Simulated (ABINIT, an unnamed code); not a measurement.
Two runs on InSe (R3m).

```
In Se
1.0
     2.00000    1.15470    8.31667
    -2.00000    1.15470    8.31667
     0.00000   -2.30940    8.31667
In Se
2 2
Cartesian
  0.0000 0.0000 0.0000
  0.0000 0.0000 2.7994
  0.0000 0.0000 15.3567
  0.0000 0.0000 20.7085
```

The cell and positions come from the Crystallography Open Database and are kept as given unless a step says otherwise.

The first (ABINIT, G0W0 on LDA, norm-conserving files, 4×4×4 mesh, 151 bands, screening to 114.3 eV, Godby-Needs plasmon pole) moved the gap on the mesh from 0.18 eV to 0.79 eV.

Q: What gap does the second give (unnamed code, G0W0 on LDA, norm-conserving files, 4×4×4 mesh, 151 bands, screening to 114.29 eV, Godby-Needs plasmon pole)?

0.82 eV, that is +0.03 eV from the first. The unnamed code solves the quasiparticle equation, where the first program linearises it; linearised, the unnamed code gives 0.823 eV. The starting gaps are 0.181 eV and 0.176 eV, so the corrections differ by +0.035 eV. No run here separates the causes.

In the G0W0 run levels were corrected at 2 k points alone, so a gap called «on the mesh» is the least over those, and an edge elsewhere would be missed.

On this mesh the RPA ε∞ passes 90, more than nearly any semiconductor shows; a coarse mesh does this where one point with a narrow direct gap carries much weight. The screening is then too strong, and the G0W0 gap should not be taken as the material's.

Measured cost of this study's runs, whether or not they are used above (LDA, InSe, 4 atoms), on shared hosts:

| program | run | k-mesh | cutoff | bands | empty bands | screening cutoff | frequencies | hardware | wall time |
| --- | --- | --- | --- | --- | --- | --- | --- | --- | --- |
| unnamed code | G0W0 | 4×4×4 | 1306.2 eV | – | 106 | 114.3 eV | plasmon pole | 16 threads of Arm Neoverse V2 | 2 min |

Each time is that of one step. Some steps read the files of earlier runs, which need not all be listed here.

[Paths, hosts, dates, memory and timing lines, banners, echoed tables and standing remarks are left out of the program output.]

[Logs are printed without paths, hosts, clocks, repeated set-up lines and the standing remarks that a program may print on its own settings, such as how far it seeks lower states.]

[Runs of the session that timed out or met a known fault of the program may be left out.]

[Hosts, paths, dates, database ids (printed as entryN), source tags and the programs' standing remarks are cut or masked in the printed files.]

[G0W0 gaps are taken among the corrected bands and points alone; a level outside them can change the order at an edge.]

[Where the unnamed code stands beside ABINIT at settings called matched, ABINIT's density can come from a denser mesh and the files from another edition; pairs whose starting gaps differed by over 0.03 eV were left out, so agreement reads better than it is.]
